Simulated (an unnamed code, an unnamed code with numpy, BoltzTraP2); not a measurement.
## SrO: Seebeck coefficient, 900 K against p-type doping, fitted and tested on a withheld row

System: SrO, 2 Sr and 2 O in the cell, space group P6_3/mmc. Cell as run: a = 3.478, b = 3.478, c = 6.086 Å, angles 90.0, 90.0, 120.0°, 4 atoms. From the study “Band extrema and thermoelectric coefficients of SrO”.

Method: DFT LDA, scalar-relativistic, plane waves, PAW (unnamed code). Settings shared by all rows: cutoff 420 eV. Semilocal functionals usually give gaps that are too small, and light masses that are too light along with them. Spin–orbit coupling is left out, which can shift and split bands of the heavier elements.

Boltzmann transport in rigid bands with a constant relaxation time, without phonon drag. Mean of the diagonal.

The table, with one value held back:

```csv
p-type doping (cm⁻³),"Seebeck coefficient, 900 K (μV/K)"
1.000e17,930.8
1.000e18,732.5
3.000e18,637.9
1.000e19,534.7
3.000e19,?
1.000e20,342.4
3.000e20,259.5
1.000e21,184.3
```

**Question.** Choose a law, fit it, and give the withheld Seebeck coefficient, 900 K (p-type doping = 3.000e19 cm⁻³).

**Law.** For a non-degenerate semiconductor the Seebeck coefficient moves by (k/e) ln 10 = 198 μV/K for each decade of carriers, a straight line in log10 n. Only rows with |S| over 200 μV/K (a picked bound, near the onset of degeneracy) and past any maximum of |S| are used. In symbols, S = c0 + c1 log10 n, with Seebeck coefficient, 900 K in μV/K.

**Fit.** Least squares on 6 rows: the means are 18.8257 for log10 n and 572.967 for the value; the sums about the means are Sxx = 8.27271 and Sxy = -1602.72. So c1 = Sxy/Sxx = -193.736 and c0 = 572.967 − c1 × 18.8257 = 4220.17.

```csv
p-type doping (cm⁻³),log10 n,computed,fit,computed − fit
1.000e17,17,930.8,926.66,4.14
1.000e18,18,732.5,732.92,-0.42
3.000e18,18.477,637.9,640.51,-2.61
1.000e19,19,534.7,539.19,-4.49
1.000e20,20,342.4,345.45,-3.05
3.000e20,20.477,259.5,253.04,6.46
```

The slope is -194 μV/K a decade, 98 % of the non-degenerate 198.

**Prediction.** At p-type doping = 3.000e19 cm⁻³, log10 n = 19.477, so the law predicts 446.77 μV/K. The computed value is 441.4 μV/K, 5.37 below the prediction (1.2 % of it). The row lies between fitted rows, so this is an interpolation. The miss is 1.3 times the rms residual of the fit, 3.99.

Wall times in the study that this comes from, which may hold more runs than are used here (unnamed code, LDA, SrO, 4 atoms, cutoff 420 eV), all on 2 threads of Arm Neoverse V2, shared host:

| run | k-mesh | dense mesh | runs | wall time |
| --- | --- | --- | --- | --- |
| SCF | 6×6×4 | – | 1 | 0.88 s |
| cell relaxation | 9×9×4 | – | 2 | 5.1 to 14 s each |
| SCF, dense-mesh levels and bands, from a saved state | 9×9×4 | 24×24×10 | 1 | 13 s |
| SCF and states at listed k-points, from a saved state | 9×9×4 | – | 1 | 8.3 s |

[Launcher and loader lines and one remark on files are left out of these logs.]

[Logs are printed without paths, hosts, clocks, repeated set-up lines and the standing remarks that a program may print on its own settings, such as how far it seeks lower states.]

[Hosts, paths, dates, database ids (printed as entryN), source tags and the programs' standing remarks are cut or masked in the printed files.]
